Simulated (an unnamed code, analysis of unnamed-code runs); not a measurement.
# AlAs (F-43m):V_Al, thermodynamic levels from a 64-atom cell

Wanted: the transition levels of a vacancy in AlAs (F-43m), from a cell of 64 host atoms with 1 Al taken out.

Method: place-levels on PBE runs: charge-transition levels and formation energies with image-charge correction and potential alignment at the atomic sites, in the unnamed code.

## (1) Starting point

The cell holds 63 atoms: 31 Al and 32 As. Cell: a = 11.456 Å, b = 11.456 Å, c = 11.456 Å, α = 90.0°, β = 90.0°, γ = 90.0°. It derives from AlAs (space group F-43m). Nearest the centre at fractional (0.500, 0.500, 0.500): As8 at 2.48 Å, As31 at 2.48 Å, As53 at 2.48 Å, As46 at 2.48 Å, Al58 at 4.05 Å, Al59 at 4.05 Å, Al57 at 4.05 Å, Al19 at 4.05 Å.

The host's dielectric constants go in as inputs: 9.50 for the electrons alone, 11.56 with the ions, from a response run on this crystal (DFPT, PBE) at that run's own cell.

The cell's shortest repeat is 11.5 Å.

## (2) Charge states

A transition level is the Fermi level at which two charge states cost the same, so each charge needs its own total energy, at its own relaxed structure.

Random displacements of about 0.05 Å break the site symmetry at the start, so that the relaxation can reach a distorted minimum if there is one. Forces are taken at the zone centre alone. The cell holds 1 electron more than the neutral one, with a uniform background that keeps it neutral on the whole. The moment is locked at 2 μB to get this spin state; other moments, where tried, are runs of their own.

The sampling was tested on the host first: at the k-points planned (1x1x1 Gamma-centred) its energy lies 0.061 eV an atom from the dense-mesh value, so the final energies take a denser sampling.

One state's input; the others differ in charge, spin, start and seed, and in occupations where the table says so.

qm1_M2.relax_smeared/input.yaml reads:

```yaml
crystal:
  lattice:
    - [11.45576723, 0.0, 0.0]
    - [0.0, 0.0, -11.45576723]
    - [0.0, 11.45576723, 0.0]
  atoms:
    - { symbol: Al, position: [0.0, 0.0, 0.0] }
    - { symbol: Al, position: [0.0, 0.25, 0.25] }
[... 5 atom lines left out ...]
    - { symbol: As, position: [0.375, 0.375, 0.375] }
[... 3 atom lines left out ...]
    - { symbol: Al, position: [0.25, 0.25, 0.5] }
[... 1 atom line left out ...]
    - { symbol: As, position: [0.125, 0.375, 0.625] }
    - { symbol: As, position: [0.375, 0.125, 0.625] }
[... 3 atom lines left out ...]
    - { symbol: Al, position: [0.25, 0.5, 0.25] }
[... 1 atom line left out ...]
    - { symbol: As, position: [0.125, 0.625, 0.375] }
[... 1 atom line left out ...]
    - { symbol: As, position: [0.375, 0.625, 0.125] }
[... 3 atom lines left out ...]
    - { symbol: Al, position: [0.25, 0.5, 0.75] }
    - { symbol: Al, position: [0.25, 0.75, 0.5] }
[... 2 atom lines left out ...]
    - { symbol: As, position: [0.375, 0.625, 0.625] }
[... 2 atom lines left out ...]
    - { symbol: Al, position: [0.5, 0.25, 0.25] }
[... 7 atom lines left out ...]
    - { symbol: Al, position: [0.5, 0.25, 0.75] }
[... 1 atom line left out ...]
    - { symbol: Al, position: [0.75, 0.25, 0.5] }
[... 1 atom line left out ...]
    - { symbol: As, position: [0.625, 0.375, 0.625] }
[... 3 atom lines left out ...]
    - { symbol: Al, position: [0.5, 0.75, 0.25] }
    - { symbol: Al, position: [0.75, 0.5, 0.25] }
[... 1 atom line left out ...]
    - { symbol: As, position: [0.625, 0.625, 0.375] }
[... 3 atom lines left out ...]
    - { symbol: Al, position: [0.5, 0.75, 0.75] }
    - { symbol: Al, position: [0.75, 0.5, 0.75] }
    - { symbol: Al, position: [0.75, 0.75, 0.5] }
[... 3 atom lines left out ...]
    - { symbol: As, position: [0.875, 0.875, 0.875] }
  host:
    repeats: [2, 2, 2]
    atoms:
      - { symbol: Al, position: [0.0, 0.0, 0.0] }
      - { symbol: Al, position: [0.0, 0.5, 0.5] }
      # ... 6 more atoms of the perfect host
total_charge: -1
basis:
  ecutwfc: 420
  xc_grid: 2
hamiltonian:
  xc: pbe
kpoints:
  mp_grid: { grid: [1, 1, 1] }
magnetization:
  spin_polarized: true
  initial_magnetization: 2
  spin_locking: { lock_magnetization: hard }
scf:
  occupations: { method: fermi_dirac, width: 0.01 }
  max_iter: 60
output:
  forces: true
  charged_corrections:
    epsilon: 9.5
    static_epsilon: 11.56
    defect_position: [0.5, 0.5, 0.5]
relax:
  f_tol: 0.01
  max_steps: 80
  random_displacement: { amplitude: 0.05, seed: 4180 }
checkpoint:
  write: "../qm1_M2.relax_smeared.run"
  compress: false
  write_wavefunctions: true
  write_every: 100000
```

Run with:

```
dft run input.yaml --threads 4 --pin off --max-ram 14131MiB --backend cpu --events-out ev --progress --plain --runs-dir out
```

The relaxed structure is kept and the sampling changed to a 2×2×2 shifted mesh.

The run of this state that the levels use, under PBE:

qm1_M2.point/input.yaml reads:

```yaml
crystal:
  checkpoint: "../qm1_M2.relax_smeared.run"
  host: checkpoint
total_charge: -1
basis:
  ecutwfc: 420
  xc_grid: 2
hamiltonian:
  xc: pbe
kpoints:
  mp_grid: { grid: [2, 2, 2], shift: [0.5, 0.5, 0.5] }
magnetization:
  spin_polarized: true
  initial_magnetization: 2
  spin_locking: { lock_magnetization: hard }
scf:
  occupations: { method: fermi_dirac, width: 0.01 }
  max_iter: 60
output:
  forces: true
  eigenvalues: true
  charged_corrections:
    epsilon: 9.5
    static_epsilon: 11.56
    defect_position: [0.5, 0.5, 0.5]
  eigenstates: { localisation: true }
  populations: true
  efg: {}
  band_densities: [{ bands: [v1, v1] }, { bands: [c1, c1] }]
  write_density: true
  write_potential: true
  volumetric_format: npy
  elf: true
checkpoint:
  read: "../qm1_M2.relax_smeared.run"
  write: "../qm1_M2.point.run"
  compress: false
  write_wavefunctions: false
  write_every: 100000
```

Relaxations under PBE at the zone centre alone; times on 4 threads of Arm Neoverse V1, shared host:

| charge | moment (μB) | occupations | outcome | steps | largest displacement against the far atoms (Å) | time |
| --- | --- | --- | --- | --- | --- | --- |
| 0 | 3 | fermi-dirac | converged | 4 | 0.02 | 98 s |
| −1 | 2 | fermi-dirac | converged | 12 | 0.26 | 5.4 min |
| −2 | 1 | fermi-dirac | converged | 20 | 0.19 | 9.7 min |

Single points under PBE at a 2×2×2 shifted mesh; times on 4 threads of Arm Neoverse V1, shared host:

| charge | moment (μB) | occupations | outcome | time |
| --- | --- | --- | --- | --- |
| 0 | 3 | fermi-dirac | converged | 6.9 min |
| −1 | 2 | fermi-dirac | converged | 7.3 min |
| −2 | 1 | fermi-dirac | converged | 6.2 min |

Distances (Å) from the ideal centre to the nearest atoms after relaxation with PBE:

| charge | moment (μB) | 1. | 2. | 3. | 4. | 5. | 6. |
| --- | --- | --- | --- | --- | --- | --- | --- |
| −2 | 1 | As 2.29 | As 2.29 | As 2.30 | As 2.53 | Al 3.95 | Al 3.95 |
| −1 | 2 | As 2.23 | As 2.46 | As 2.47 | As 2.48 | Al 3.96 | Al 3.96 |
| 0 | 3 | As 2.46 | As 2.46 | As 2.47 | As 2.47 | Al 4.02 | Al 4.02 |

## (3) place-levels, PBE

A charged cell interacts with its images and the background, and its potential has another zero than the host's. place-levels removes the first by a point-charge model, screened by the static dielectric constant since the ions have relaxed around the charge, and the second by comparing potentials at atoms far from the defect.

The host is a run of the defect-free crystal in the same cutoffs, grids and k-points, so that basis and sampling errors cancel in part in the differences. The host is run in a cell of 8 atoms on a matching mesh. Its band edges are searched through the zone by a band path, so the gap is smaller than, or equal to, that on the mesh. Chemical potentials are energies per atom of Al (fcc), run with the same functional and cutoff.

levels.point.yaml reads:

```yaml
host:
  run: host.point.run
states: [q0_M3.point.run, qm1_M2.point.run, qm2_M1.point.run]
geometry_from:
  q0_M3.point.run: q0_M3.relax_smeared.run
  qm1_M2.point.run: qm1_M2.relax_smeared.run
  qm2_M1.point.run: qm2_M1.relax_smeared.run
chemical_potentials:
  Al:
    energy: -537.508027
    dataset: <sha256 of the dataset>
epsilon: 9.5
static_epsilon: 11.56
vertical:
  - { from: qm1_M2.point.run, to: qm1_M2.point_neutral.run }
  - { from: qm2_M1.point.run, to: qm2_M1.point_neutral.run }
```

Run with:

```
dft place-levels levels.point.yaml -- --threads 4 --pin off --max-ram 14131MiB
```

Numbers of over 12 decimals in the logs are rounded to 6 here.

The program printed:

```text
[... repeated set-up lines and file paths are left out, and long positions are rounded to six places ...]
(0/-1) 0.258 eV above the valence edge, 1.246 eV under the conduction edge
(-1/-2) 0.709 eV above the valence edge, 0.794 eV under the conduction edge
formation energy of charge 0: +4.193 eV with the Fermi level at the valence edge
formation energy of charge -1: +4.451 eV with the Fermi level at the valence edge
formation energy of charge -2: +5.160 eV with the Fermi level at the valence edge
vertical -1 to 0: no energy, since no alignment is typed
  the change from vertical[0].from (qm1_M2.point.run) to vertical[0].to (qm1_M2.point_neutral.run): by its potential at epsilon 9.5 it stands at 0.457 0.458 0.546, with an rms radius of about 4.7 Å (2.7 2.7 2.7 Å across the planes of the cell's vectors); [...]
vertical -2 to 0: no energy, since no alignment is typed
  the change from vertical[1].from (qm2_M1.point.run) to vertical[1].to (qm2_M1.point_neutral.run): by its potential at epsilon 9.5 it stands at 0.511 0.489 0.489, with an rms radius of about 5.1 Å (2.9 2.9 2.9 Å across the planes of the cell's vectors); [...]
  edges by pbe, gap 1.504 eV; the host is sampled to repeats of 32.40 Å
  the defect's cells are sampled to repeats of 32.40 Å, like sampling
  charge 0: +0.000 eV for its dipole among its images, +0.000 omitted
  charge -1: -172079.7282 eV with its correction of +0.312 eV, at epsilon 11.56, aligned at sites: -0.1579 eV, mean over 35 atomic sites at or beyond 5.73 Å from the defect at [0.5000, 0.5000, 0.5000], with +0.000000 for the charge's moments and without [...]
  charge -2: -172073.0326 eV with its correction of +0.871 eV, at epsilon 11.56, aligned at sites: -0.1271 eV, mean over 35 atomic sites at or beyond 5.73 Å from the defect at [0.5000, 0.5000, 0.5000], with +0.000000 for the charge's moments and without [...]
  states[2] (qm2_M1.point.run): levels filled in part (TS 0.006 eV): its energy is of no whole electron's
  of states[1] (qm1_M2.point.run): it parts from the run at its places by a charge that spreads by about 2.7 Å along one vector (2 Å or more is wide), by its potential at epsilon 9.5, taken for that of held ions (one typed too small widens it), where the cell [...]
  of states[2] (qm2_M1.point.run): it parts from the run at its places by a charge that spreads by about 2.9 Å along one vector (2 Å or more is wide), by its potential at epsilon 9.5, taken for that of held ions (one typed too small widens it), where the cell [...]
  of vertical[0].from (qm1_M2.point.run): its displacements don't fall off away from the defect: farther atoms stand 0.014 Å off the host's places. [...]
  vertical[0].to (qm1_M2.point_neutral.run): levels filled in part (TS 0.007 eV): its energy is of no whole electron's
  of vertical[0].to (qm1_M2.point_neutral.run): its displacements don't fall off away from the defect: farther atoms stand 0.014 Å off the host's places. [...]
  vertical[1].from (qm2_M1.point.run): levels filled in part (TS 0.006 eV): its energy is of no whole electron's
  of vertical[1].from (qm2_M1.point.run): it parts from the run at its places by a charge that spreads by about 2.9 Å along one vector (2 Å or more is wide), by its potential at epsilon 9.5, taken for that of held ions (one typed too small widens it), where [...]
  vertical[1].to (qm2_M1.point_neutral.run): levels filled in part (TS 0.012 eV): its energy is of no whole electron's
  of vertical[1].to (qm2_M1.point_neutral.run): it set out from the moments of a save, which an earlier run chose (saved_moments_taken); [...]
```

The job ended after 0.4 s (4 threads of Arm Neoverse V1, shared host).

Levels between the charges placed, in eV above the valence top:

|  | gap (eV) | (0/−1) | (−1/−2) |
| --- | --- | --- | --- |
| PBE | 1.50 | 0.26 | 0.71 |

Corrections by state:

| charge | moment (μB) | image terms and alignment (eV) | band filling (eV) | ε used | over the lowest of its charge, as the program ranks them, band filling apart (eV) |
| --- | --- | --- | --- | --- | --- |
| 0 | 3.0 | 0.000 | - | - | 0.000 |
| −1 | 2.0 | 0.312 | - | 11.56 | 0.000 |
| −2 | 1.0 | 0.871 | - | 11.56 | 0.000 |

The charged structures listed were also run neutral, and place-levels reads from each pair, by the potential or the spins, how wide the charge is by which they differ; that can be the carrier of either run.

| charge | rms radius (Å) | spread where it is widest against the cell (Å) | wide from (Å) | reading |
| --- | --- | --- | --- | --- |
| −1 | 4.7 | 2.70 | 1.98 | wide |
| −2 | 5.1 | 2.93 | 1.98 | wide |

The neutral runs of these pairs need not share the spin of the lowest neutral state, and very wide values only mean spread over the cell.

From the program's caveats on the states, each cut to its opening words:

- charge −1 (2 μB): it parts from the run at its places by a charge that spreads by about 2.7 Å along one vector (2 Å or more is wide), by its potential at epsilon 9.5, taken for [...]
- charge −1 (2 μB): the host's ions (past the first shell or, of a walk that freed a part, those that it held) aren't shown at rest: they stand up to 0.139 Å off their sites, 2.90 [...]
- charge −1 (2 μB): its displacements don't fall off away from the defect: farther atoms stand 0.014 Å off the host's places
- charge −2 (1 μB): it parts from the run at its places by a charge that spreads by about 2.9 Å along one vector (2 Å or more is wide), by its potential at epsilon 9.5, taken for [...]

The host's formation energy from the elements is -0.485 eV per atom; it sets how far the chemical potentials can move.

Limit set by the element alone; other compounds of these elements are not counted. Chemical potentials from the elements' reference states: Al 0.00 eV, As -0.97 eV. Formation energy by charge state (Al-rich; gap 1.50 eV):

| charge | at valence top (eV) | at conduction bottom (eV) | correction included (eV) |
| --- | --- | --- | --- |
| 0 | 4.19 | 4.19 | 0.00 |
| −1 | 4.45 | 2.95 | 0.31 |
| −2 | 5.16 | 2.15 | 0.87 |

(Fermi level (eV), lowest formation energy (eV)): (0.00, 4.19), (0.14, 4.19), (0.27, 4.18), (0.41, 4.04), (0.55, 3.90), (0.68, 3.77), (0.82, 3.52), (0.96, 3.25), (1.09, 2.97), (1.23, 2.70), (1.37, 2.43), (1.50, 2.15)

Limit set by the element alone; other compounds of these elements are not counted. Chemical potentials from the elements' reference states: As 0.00 eV, Al -0.97 eV. Formation energies (As-rich), with the Fermi level at the valence top and at the conduction bottom (gap 1.50 eV):

| charge | at valence top (eV) | at conduction bottom (eV) | correction included (eV) |
| --- | --- | --- | --- |
| 0 | 3.22 | 3.22 | 0.00 |
| −1 | 3.48 | 1.98 | 0.31 |
| −2 | 4.19 | 1.18 | 0.87 |

(Fermi level (eV), lowest formation energy (eV)): (0.00, 3.22), (0.14, 3.22), (0.27, 3.21), (0.41, 3.07), (0.55, 2.94), (0.68, 2.80), (0.82, 2.55), (0.96, 2.28), (1.09, 2.00), (1.23, 1.73), (1.37, 1.46), (1.50, 1.18)

## (4) What a wrong or other choice does

A choice is tested by changing it alone.

levels.try0.yaml is levels.point.yaml with these lines changed:

```diff
-epsilon: 9.5
-static_epsilon: 11.56
+epsilon: 12.64
+static_epsilon: 15.37
```

Run with:

```
dft place-levels levels.try0.yaml -- --threads 4 --pin off --max-ram 14131MiB
```

The program printed:

```text
(0/-1) 0.233 eV above the valence edge, 1.270 eV under the conduction edge
(-1/-2) 0.635 eV above the valence edge, 0.868 eV under the conduction edge
formation energy of charge 0: +4.193 eV with the Fermi level at the valence edge
formation energy of charge -1: +4.427 eV with the Fermi level at the valence edge
formation energy of charge -2: +5.062 eV with the Fermi level at the valence edge
vertical -1 to 0: no energy, since no alignment is typed
vertical -2 to 0: no energy, since no alignment is typed
  edges by pbe, gap 1.504 eV; the host is sampled to repeats of 32.40 Å
[... the lines on each state left out ...]
```

Wall time 0.37 s (4 threads of Arm Neoverse V1, shared host).

The change: dielectric constants a third too high.

Levels in eV above the valence top; the changed ones are not the defect's:

|  | gap (eV) | (0/−1) | (−1/−2) |
| --- | --- | --- | --- |
| changed | 1.50 | 0.23 | 0.64 |
| as set up | 1.50 | 0.26 | 0.71 |

The largest shift is 0.07 eV.

## (5) A changed set-up

In this try the input is made faulty on purpose, to show what that does.

A choice is tested by changing it alone.

levels.try1.yaml is levels.point.yaml with these lines changed:

```diff
-epsilon: 9.5
-static_epsilon: 11.56
+epsilon: 1.0001
+static_epsilon: 1.0001
```

Run with:

```
dft place-levels levels.try1.yaml -- --threads 4 --pin off --max-ram 14131MiB
```

The program printed:

```text
(0/-1) 1.308 eV above the valence edge, 0.196 eV under the conduction edge
(-1/-2) 1.504 eV above the valence edge (+3.860 eV without the band-filling correction), 0.000 eV under the conduction edge
formation energy of charge 0: +4.193 eV with the Fermi level at the valence edge
formation energy of charge -1: +5.501 eV with the Fermi level at the valence edge
formation energy of charge -2: +7.005 eV with the Fermi level at the valence edge
vertical -1 to 0: no energy, since no alignment is typed
vertical -2 to 0: no energy, since no alignment is typed
  edges by pbe, gap 1.504 eV; the host is sampled to repeats of 32.40 Å
[... the lines on each state left out ...]
```

Run time: 0.38 s. Hardware: 4 threads of Arm Neoverse V1, shared host.

The change: no screening of the image charge.

Levels in eV above the valence top; the changed ones are not the defect's:

|  | gap (eV) | (0/−1) | (−1/−2) |
| --- | --- | --- | --- |
| changed | 1.50 | 1.31 | 1.50 |
| as set up | 1.50 | 0.26 | 0.71 |

The largest shift is 1.05 eV, band-filling terms included.

## (6) Outcome

```yaml
gap_of_the_host: 1.50 eV (PBE)
level_0_minus_1: 0.26 eV above the valence top
level_minus_1_minus_2: 0.71 eV above the valence top
lowest_of_the_charges_placed_just_above_the_valence_top_0p02_ev: 0
lowest_of_the_charges_placed_just_below_the_conduction_bottom_0p02_ev: −2
lowest_formation_energy_at_mid_gap_of_the_charges_run_al_rich: 3.66 eV
lowest_formation_energy_at_mid_gap_of_the_charges_run_as_rich: 2.69 eV
```

**Reading.** Of the charges placed (−2, −1 and 0), the lowest changes at 0.26 eV (0/−1) and 0.71 eV (−1/−2) above the valence top, in a gap of 1.50 eV. (0/−1) lies nearer to a band edge than the share of the finite-size correction in it (0.31 eV), and that correction holds for a localised charge alone. Charges above 0 and below −2 were not placed, so these runs say nothing of levels that involve them. States placed: 0 at 3 μB; −1 at 2 μB; −2 at 1 μB. Other spin states or structures, where not listed, weren't placed. Keep in mind: PBE makes the gap too small and tends to spread out bound carriers; force components of up to 0.26 eV/Å remain in a run at the final settings.

[Logs are printed without paths, hosts, clocks, repeated set-up lines and the standing remarks that a program may print on its own settings, such as how far it seeks lower states.]

[Hosts, paths, dates, database ids (printed as entryN), source tags and the programs' standing remarks are cut or masked in the printed files.]

[Where a table of states has a column of steps, it counts the stored structures, which are thinned; the runs took as many ionic steps or more.]

[A defect's name tells the site on which it was built; relaxed atoms can leave that site.]

[For some hosts the program warned that the k-mesh of the response run may be too coarse for force constants and the static dielectric constant; such warnings are not shown here.]
